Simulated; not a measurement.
# RbH (Fm-3m): phonons against volume

Which modes of RbH drive its thermal expansion?

Main program and level: unnamed code; DFT LDA, scalar-relativistic, plane waves, PAW.

The database entry behind the starting cell differs from later determinations by our own check (0.1 to 0.3 % short, probably kX units), so it need not match the best structure at ambient conditions.

### 1. The starting structure

It takes space group Fm-3m (No. 225, cubic). The conventional cell has a = 6.037 Å, b = 6.037 Å, c = 6.037 Å, α = 90.00°, β = 90.00°, γ = 90.00°. Nearest to Rb lie 6 H at 3.02 Å. Nearest to H lie 6 Rb at 3.02 Å. Farther neighbours are not listed.

### 2. A first coarse run

A cheap single point shows whether the cell is a metal or an insulator and how far it is from rest; that sets the k-mesh and the occupations of what follows.

File input.yaml:

```yaml
crystal:
  lattice:
    - [0.0, 3.0185, 3.0185]
    - [3.0185, 0.0, 3.0185]
    - [3.0185, 3.0185, 0.0]
  atoms:
    - { symbol: Rb, position: [0.0, 0.0, 0.0] }
    - { symbol: H, position: [0.5, 0.5, 0.5] }
kpoints:
  mp_grid: { grid: [6, 6, 6] }
hamiltonian:
  xc: lda
scf:
  occupations: { method: gaussian, width: 0.1 }
output:
  forces: true
  stress: true
  eigenvalues: true
```

On the command line:

```console
dft run input.yaml --threads 2 --pin off --max-ram 5120MiB --backend cpu --events-out ev --progress --plain --runs-dir out
```

Numbers of over 12 decimals in the logs are rounded to 6 here.

Output:

```text
Engine: dft, aarch64-unknown-linux-gnu
Pseudopotentials: kind: paw
Pseudopotential: Rb, paw, valence charge 9, recommended cutoff 420 eV (normal), Rb.paw
Pseudopotential: H, paw, valence charge 1, recommended cutoff 420 eV (normal), H.paw
Functional definition: SPW92
  exchange = slater_x
  correlation = pw_c
Crystal: 2 atoms, lattice volume = 55.005 Å³
Basis set: ecut = 420 eV, 1067 PW (Γ)
Bands: 9, of which v1, the nominal top of the filled ones, is band 5 counted from 1 (4 counted from 0)
Symmetry: 48 space group operations
Space group: Fm-3m (ITA 225), of the structure as read, at distance tolerance 3.8e-5 Å
k-points: 16 of 216
Non-local potential: Rb, projectors of the file, l = 0: 3, l = 1: 2, l = 2: 2
Non-local potential: H, projectors of the file, l = 0: 2, l = 1: 1
PAW form: soft (Blöchl's): semilocal exchange-correlation on the pseudo side does not see the compensation charge
PAW frozen core: Rb, regenerated for the run's functional, and the local potential with it (the file was generated under x = pbe(κ = 0.804, μ = 0.219515), c = pbe(β = 0.066725))
PAW one-centre angular grid: Rb, 110 points (default); XC on 64 Gauss nodes
PAW one-centre angular grid: H, 110 points (default); XC on 64 Gauss nodes
Initial density: superposition of atomic densities (neutral atoms: chi_scale 0, normalization atom), corrected by the library's trained network
Initial wavefunctions: pseudopotential atomic-orbital guess
Functional: x = slater, c = lda
SCF iter   1: F=—  HF=-3186.766299 eV  |F-HF|=—  |Δ(HF+E_count)|=         —  Δρ=8.88e-3  dr2=4.44e-2  ethr=1.77e-3  ⟨swp⟩=6.9  Hψ=1188  notcnv=0
preconditioner: auto → none  [insulator: Δε(μ)=2.332 eV  Ē_g=13.774 eV  σ=0.100 eV  W_gap=1.00  n_scr=8 (ndim 8)  ℏωp=14.2 eV  f_vac=0.027  D(μ)=0.00/eV (n_scr^D=0)  ε∞_Penn≈2.1]
SCF iter   2: F=—  HF=-3186.751935 eV  |F-HF|=—  |Δ(HF+E_count)|=   1.44e-2  Δρ=1.82e-3  dr2=1.20e-3  ethr=4.44e-4  ⟨swp⟩=1.4  Hψ=283  notcnv=0
SCF iter   3: F=—  HF=-3186.751687 eV  |F-HF|=—  |Δ(HF+E_count)|=   2.48e-4  Δρ=5.85e-4  dr2=8.92e-5  ethr=1.20e-5  ⟨swp⟩=1.9  Hψ=158  notcnv=0
SCF iter   4: F=—  HF=-3186.751672 eV  |F-HF|=—  |Δ(HF+E_count)|=   1.58e-5  Δρ=4.93e-5  dr2=5.00e-7  ethr=8.92e-7  ⟨swp⟩=2.0  Hψ=220  notcnv=0
iter 5 did not close the SCF: its close was put off for the readings that it lacked (scf_convergence_deferred on its scf_iter line)
SCF iter   5: F=-3186.751672 eV  HF=-3186.751672 eV  |F-HF|=1.99e-9  |Δ(HF+E_count)|=   1.43e-8  Δρ=5.72e-6  dr2=4.10e-9  ethr=5.00e-9  ⟨swp⟩=2.0  Hψ=204  notcnv=0
SCF iter   6: F=-3186.751672 eV  HF=-3186.751672 eV  |F-HF|=5.00e-11  |Δ(HF+E_count)|=   1.96e-9  Δρ=4.31e-7  dr2=7.73e-11  ethr=4.10e-11  ⟨swp⟩=2.5  Hψ=509  notcnv=0
SCF 1 converged in 6 iterations: F = -3186.751672 eV  dr2 = 7.73e-11
  greatest PAW one-centre occupation: 0.974 electrons in one spin orbital (limit 2), on the Rb atom at site 0 (counted from 0), in its partial waves of l = 0
SCF converged after 6 iterations
Free energy (F): -3186.751672 eV
Harris-Foulkes:  -3186.751672 eV  (|F-HF|=5.00e-11)
Internal energy: -3186.751672 eV  (E = F + TS)
E sigma→0 (E₀):  -3186.751672 eV
Fermi energy:    3.208082 eV
--- Per-component energies (eV) ---
  E_band       = -95.298450
  E_kinetic    = 204.840794
  E_local      = -583.681970  (includes V_loc(G=0)·N_el)
  E_nonlocal   = 178.646644
  E_hartree    = 146.158582
  E_xc         = -137.266647
  E_vxc        = -147.084844  (∫ρ·V_xc dr)
  E_paw        = -2523.951582  (= ΣΔE_a)
  E_vpaw       = -40.335047  (= ΣTr[D̂ρ^β])
  E_aug_tail   = -0.001014  (compensation charges beyond the density's cutoff)
  E_ewald      = -471.767737
  E_core_change = 0.271259  (= ΣΔE_core)
  E_smearing   = -0.000000  (= −TS)
  E_closure    = -0.000000  (closes the sum)
  Σ components = -3186.751672   (vs F -3186.751672, Δ=0.00e0)
--- Forces (eV/Å), atoms counted from 1 ---
  atom   1  Rb    -0.00000000    -0.00000000    -0.00000000
  atom   2  H      0.00000000    -0.00000000    -0.00000000
  max |Σ_I F_I| component: 9.53e-31 eV/Å
--- Stress (GPa, compression-positive) ---
       -1.467071      -0.000000       0.000000
        0.000000      -1.467071       0.000000
        0.000000      -0.000000      -1.467071
  P = ⅓ Tr σ = -1.4671 GPa (-14.671 kbar)
--- Band table (eV; the first three rows and the last of 16) ---
  k-point 0: bands = ["-24.1911", "-8.0764", "-8.0764", "-8.0764", "-0.0608", "8.4836", "8.5328", "8.5328", "8.5328"]
  k-point 1: bands = ["-24.1813", "-8.2166", "-8.0911", "-8.0911", "0.3418", "7.2053", "8.5024", "8.6482", "8.6482"]
  k-point 2: bands = ["-24.1617", "-8.4761", "-8.1202", "-8.1202", "1.2817", "5.3983", "8.2329", "8.2329", "8.9369"]
  k-point 15: bands = ["-24.1392", "-8.4576", "-8.3174", "-8.2606", "1.4347", "6.3445", "6.7569", "8.2330", "11.1548"]
```

Run time: 0.78 s. Hardware: 2 threads of Arm Neoverse V2, shared host; peak memory 0.25 GiB; 0.65 s of CPU time.

The column dr2 measures how far the density is from self-consistency, as an energy; F and HF (Harris–Foulkes) agree once it is small.

Numbers from this step:

```
pressure          : -1.467 GPa
gap on the k-mesh : 2.535 eV
volume per atom   : 27.50 Å³
```

The start is under -1.5 GPa at this level and looks like an insulator or semiconductor on this mesh.

### 3. Relaxation

The vibrations must be taken about the equilibrium of this functional, not about the starting cell, so the structure is relaxed.

input.yaml, the sections that differ from step 2:

```yaml
kpoints:
  mp_grid: { grid: [8, 8, 8] }
scf:
  occupations: { method: gaussian, width: 0.02 }
relax:
  adjacent_minimum: "off"
  f_tol: 0.005
  max_steps: 80
  cell: { stress_tol: 0.05 }
# crystal, hamiltonian, output: as in step 2
```

Output:

```text
[...]
Crystal: 2 atoms, lattice volume = 55.005 Å³
Basis set: ecut = 420 eV, 1067 PW (Γ)
Bands: 9, of which v1, the nominal top of the filled ones, is band 5 counted from 1 (4 counted from 0)
Symmetry: 48 space group operations
[...]
k-points: 29 of 512
[...]
SCF iter   1: F=—  HF=-3186.766374 eV  |F-HF|=—  |Δ(HF+E_count)|=         —  Δρ=8.84e-3  dr2=4.40e-2  ethr=1.77e-3  ⟨swp⟩=6.9  Hψ=2213  notcnv=0
[...]
SCF iter   6: F=-3186.751686 eV  HF=-3186.751686 eV  |F-HF|=7.00e-11  |Δ(HF+E_count)|=  6.82e-10  Δρ=4.25e-7  dr2=9.21e-11  ethr=4.64e-11  ⟨swp⟩=2.4  Hψ=911  notcnv=0
SCF 1 converged in 6 iterations: F = -3186.751686 eV  dr2 = 9.21e-11
[...]
relax step   1: F+E_penalty+E_count = -3186.75168589 eV  Δ(F+E_penalty+E_count) = +0.000e0 eV  max|allowed force component| = 2.897e-31 eV/Å  Δτ_max = 0.0000 Å  P = -1.468 GPa  Ω = 55.005 Å³  (6 SCF iters, dr2 threshold 1.00e-7 eV, accepted)
Crystal: 2 atoms, lattice volume = 51.321 Å³
Basis set: ecut = 420 eV, 965 PW (Γ)
[...]
iter 1 solved again at ethr=8.27e-5 eV; its pass at ethr=3.10e-3 eV (dr2=8.27e-3 eV) is discarded
[...]
SCF iter   4: F=-3186.778394 eV  HF=-3186.778393 eV  |F-HF|=9.92e-8  |Δ(HF+E_count)|=   6.92e-6  Δρ=1.96e-5  dr2=1.48e-7  ethr=2.00e-9  ⟨swp⟩=5.8  Hψ=1743  notcnv=0
SCF 2 converged in 4 iterations: F = -3186.778394 eV  dr2 = 1.48e-7
relax step   2: F+E_penalty+E_count = -3186.77839352 eV  Δ(F+E_penalty+E_count) = -2.671e-2 eV  max|allowed force component| = 2.445e-31 eV/Å  Δτ_max = 0.0000 Å  P = -0.753 GPa  Ω = 51.321 Å³  energy of the carried Pulay correction = +6.762e-4 eV  (4 SCF iters, dr2 threshold 2.00e-7 eV, accepted)
Crystal: 2 atoms, lattice volume = 47.937 Å³
Basis set: ecut = 420 eV, 941 PW (Γ)
[...]
SCF iter   5: F=-3186.785723 eV  HF=-3186.785723 eV  |F-HF|=1.33e-9  |Δ(HF+E_count)|=   1.26e-7  Δρ=2.09e-6  dr2=2.16e-9  ethr=2.00e-9  ⟨swp⟩=5.9  Hψ=1363  notcnv=0
SCF 3 converged in 5 iterations: F = -3186.785723 eV  dr2 = 2.16e-9
relax step   3: F+E_penalty+E_count = -3186.78572313 eV  Δ(F+E_penalty+E_count) = -7.330e-3 eV  max|allowed force component| = 3.985e-31 eV/Å  Δτ_max = 0.0000 Å  P = +0.174 GPa  Ω = 47.937 Å³  energy of the carried Pulay correction = +1.340e-3 eV  (5 SCF iters, dr2 threshold 2.00e-7 eV, accepted)
[...]
relax step   4: F+E_penalty+E_count = -3186.78589733 eV  Δ(F+E_penalty+E_count) = -1.742e-4 eV  max|allowed force component| = 4.068e-31 eV/Å  Δτ_max = 0.0000 Å  P = -0.014 GPa  Ω = 48.536 Å³  energy of the carried Pulay correction = +1.219e-3 eV  (4 SCF iters, dr2 threshold 7.53e-8 eV, accepted)
[...]
SCF iter   4: F=-3186.785033 eV  HF=-3186.785033 eV  |F-HF|=1.36e-12  |Δ(HF+E_count)|=   1.63e-9  Δρ=2.95e-7  dr2=1.44e-11  ethr=1.00e-12  ⟨swp⟩=6.2  Hψ=1419  notcnv=0
SCF 5 converged in 4 iterations: F = -3186.785033 eV  dr2 = 1.44e-11
relax step   5: F+E_penalty+E_count = -3186.78503270 eV  Δ(F+E_penalty+E_count) = +8.646e-4 eV  max|allowed force component| = 2.388e-31 eV/Å  Δτ_max = 0.0000 Å  P = -0.031 GPa  Ω = 48.536 Å³  stress off target by 3.08e-2 GPa  SCF on the basis re-selected at this cell (its energy is not comparable with the rows above)  (4 SCF iters)
basis re-selected at this cell: Δ(F+E_penalty+E_count) = +8.646e-4 eV, ΔP = -0.017 GPa vs the last step (what re-selecting the basis moved, of the pressure what is left beyond the Pulay correction that the steps carried, after the strain that the cell walked since its last selection, with what the two solves' SCF thresholds leave and, on support functions, any second-order correction that the steps lacked; it is no m [...]
SCF converged after 4 iterations
Free energy (F): -3186.785033 eV
[...]
Internal energy: -3186.785033 eV  (E = F + TS)
E sigma→0 (E₀):  -3186.785033 eV
Fermi energy:    4.084934 eV
[...]
--- Stress (GPa, compression-positive) ---
       -0.030816       0.000000       0.000000
        0.000000      -0.030816       0.000000
        0.000000       0.000000      -0.030816
  P = ⅓ Tr σ = -0.0308 GPa (-0.308 kbar)
--- Band table (eV; the first three rows and the last of 29) ---
[...]
--- Relaxed structure (4 steps of the walk, 4 accepted, 1 SCFs on fresh bases) ---
  F+E_penalty+E_count = -3186.78503270 eV   max|allowed force component| = 2.388e-31 eV/Å   (the final SCF, on the basis selected at the relaxed cell)
  cell:  # Å, volume = 48.5361 Å³
    - [0, 2.895198, 2.895198]
    - [2.895198, 0, 2.895198]
    - [2.895198, 2.895198, 0]
  atoms:
    - { symbol: Rb, position: [0, 0, 0] }
    - { symbol: H, position: [0.5, 0.5, 0.5] }
```

Elapsed: 5.8 s, on 2 threads; peak memory 0.28 GiB; 5 s of CPU time.

Relaxation path:

| step | energy less that of the first step (eV) | largest force component (eV/Å) | pressure (GPa) | volume (Å³) |
| --- | --- | --- | --- | --- |
| 1 | 0.0000 | 0.0000 | -1.47 | 55.01 |
| 2 | -0.0267 | 0.0000 | -0.75 | 51.32 |
| 3 | -0.0340 | 0.0000 | 0.17 | 47.94 |
| 4 | -0.0342 | 0.0000 | -0.01 | 48.54 |
| 5* | -0.0333 | 0.0000 | -0.03 | 48.54 |

Relaxation steps marked * repeat the geometry before them on a plane-wave basis chosen anew for their cell, so energy and pressure can jump there.

The run keeps the 48 symmetry operations that it works with, so distortions that break them were not tested.

| conventional cell, symmetrised | before | after | change |
| --- | --- | --- | --- |
| a (Å) | 6.037 | 5.790 | -4.1 % |
| b (Å) | 6.037 | 5.790 | -4.1 % |
| c (Å) | 6.037 | 5.790 | -4.1 % |
| volume (Å³/atom) | 27.50 | 24.27 | -11.8 % |

Final coordinates:

```cif
data_structure
_symmetry_space_group_name_H-M 'P 1'
_symmetry_Int_Tables_number 1
_cell_length_a 4.0944
_cell_length_b 4.0944
_cell_length_c 4.0944
_cell_angle_alpha 60.000
_cell_angle_beta 60.000
_cell_angle_gamma 60.000
_cell_volume 48.54
loop_
_atom_site_label
_atom_site_type_symbol
_atom_site_fract_x
_atom_site_fract_y
_atom_site_fract_z
_atom_site_occupancy
Rb1 Rb 0.00000 0.00000 0.00000 1
H2 H 0.50000 0.50000 0.50000 1
```

Numbers from this step:

- pressure: -0.03082 GPa
- gap on the k-mesh: 2.428 eV
- volume per atom: 24.27 Å³

The relaxation ends with a pressure of -0.03 GPa.

### 4. A second relaxation

The relaxation is run once more from where the first one ended, as the script does after a large change of volume or of the gap, with mesh and occupations reviewed.

Edit input.yaml of step 3 so:

```diff
@@ -2,5 +2,5 @@
   lattice:
-    - [0.0, 3.0185, 3.0185]
-    - [3.0185, 0.0, 3.0185]
-    - [3.0185, 3.0185, 0.0]
+    - [0.0, 2.895198001, 2.895198001]
+    - [2.895198001, 0.0, 2.895198001]
+    - [2.895198001, 2.895198001, 0.0]
   atoms:
```

Output:

```text
[...]
Crystal: 2 atoms, lattice volume = 48.536 Å³
Basis set: ecut = 420 eV, 941 PW (Γ)
Bands: 9, of which v1, the nominal top of the filled ones, is band 5 counted from 1 (4 counted from 0)
Symmetry: 48 space group operations
[...]
k-points: 29 of 512
[...]
P = ⅓ Tr σ = -0.0308 GPa (-0.308 kbar)
--- Band table (eV; the first three rows and the last of 29) ---
[...]
--- Relaxed structure (1 steps of the walk, 1 accepted, 1 SCFs on fresh bases) ---
[...]
cell:  # Å, volume = 48.5361 Å³
    - [0.0, 2.895198001, 2.895198001]
    - [2.895198001, 0.0, 2.895198001]
    - [2.895198001, 2.895198001, 0.0]
  atoms:
    - { symbol: Rb, position: [0.0, 0.0, 0.0] }
    - { symbol: H, position: [0.5, 0.5, 0.5] }
[key lines of the parts left out:]
SCF converged after 3 iterations
Free energy (F): -3186.785033 eV
Fermi energy:    4.084935 eV
```

Run time: 2 s. Hardware: 2 threads; peak memory 0.27 GiB; 2 s of CPU time.

Little changed from the start: no atom moved by 0.005 Å and no cell edge by 0.1 %.

This step gave:

| Quantity | Value |
| --- | --- |
| pressure | -0.03081 GPa |

### 5. Tight relaxation

The relaxation is repeated with tighter thresholds on force and stress, since phonons are sensitive to what is left; a change of mesh or smearing in the input moves the cell too.

input.yaml, the sections that differ from step 4:

```yaml
scf:
  occupations: { method: fixed }
relax:
  adjacent_minimum: "off"
  f_tol: 0.001
  max_steps: 60
  cell: { stress_tol: 0.01 }
# crystal, kpoints, hamiltonian, output: as in step 4
```

Output:

```text
[...]
Crystal: 2 atoms, lattice volume = 48.536 Å³
Basis set: ecut = 420 eV, 941 PW (Γ)
Bands: 9, of which v1, the nominal top of the filled ones, is band 5 counted from 1 (4 counted from 0)
Symmetry: 48 space group operations
[...]
k-points: 29 of 512
[...]
-0.000000       0.000000      -0.000355
  P = ⅓ Tr σ = -0.0004 GPa (-0.004 kbar)
--- Band table (eV; the first three rows and the last of 29) ---
[...]
--- Relaxed structure (3 steps of the walk, 3 accepted, 1 SCFs on fresh bases) ---
[...]
cell:  # Å, volume = 48.4354 Å³
    - [0, 2.893195, 2.893195]
    - [2.893195, 0, 2.893195]
    - [2.893195, 2.893195, 0]
  atoms:
    - { symbol: Rb, position: [0, 0, 0] }
    - { symbol: H, position: [0.5, 0.5, 0.5] }
[key lines of the parts left out:]
SCF converged after 5 iterations
Free energy (F): -3186.785043 eV
Fermi energy:    2.887741 eV
```

The job ended after 4.1 s (2 threads; peak memory 0.27 GiB; 3.7 s of CPU time).

Little changed from the start: no atom moved by 0.005 Å and no cell edge by 0.1 %.

Numbers from this step:

```yaml
pressure: -3.55e-4 GPa
gap_on_the_k_mesh: 2.426 eV
volume_per_atom: 24.22 Å³
```

The residual pressure is -3.5e-4 GPa, small enough for phonons.

[end of part 1 of 3]

[Logs are printed without paths, hosts, clocks, repeated set-up lines and the standing remarks that a program may print on its own settings, such as how far it seeks lower states.]

[Hosts, paths, dates, database ids (printed as entryN), source tags and the programs' standing remarks are cut or masked in the printed files.]

[A step with changed settings may run another functional than the one named; its input shows which.]

[Of the runs on displaced cells, only some may be shown.]
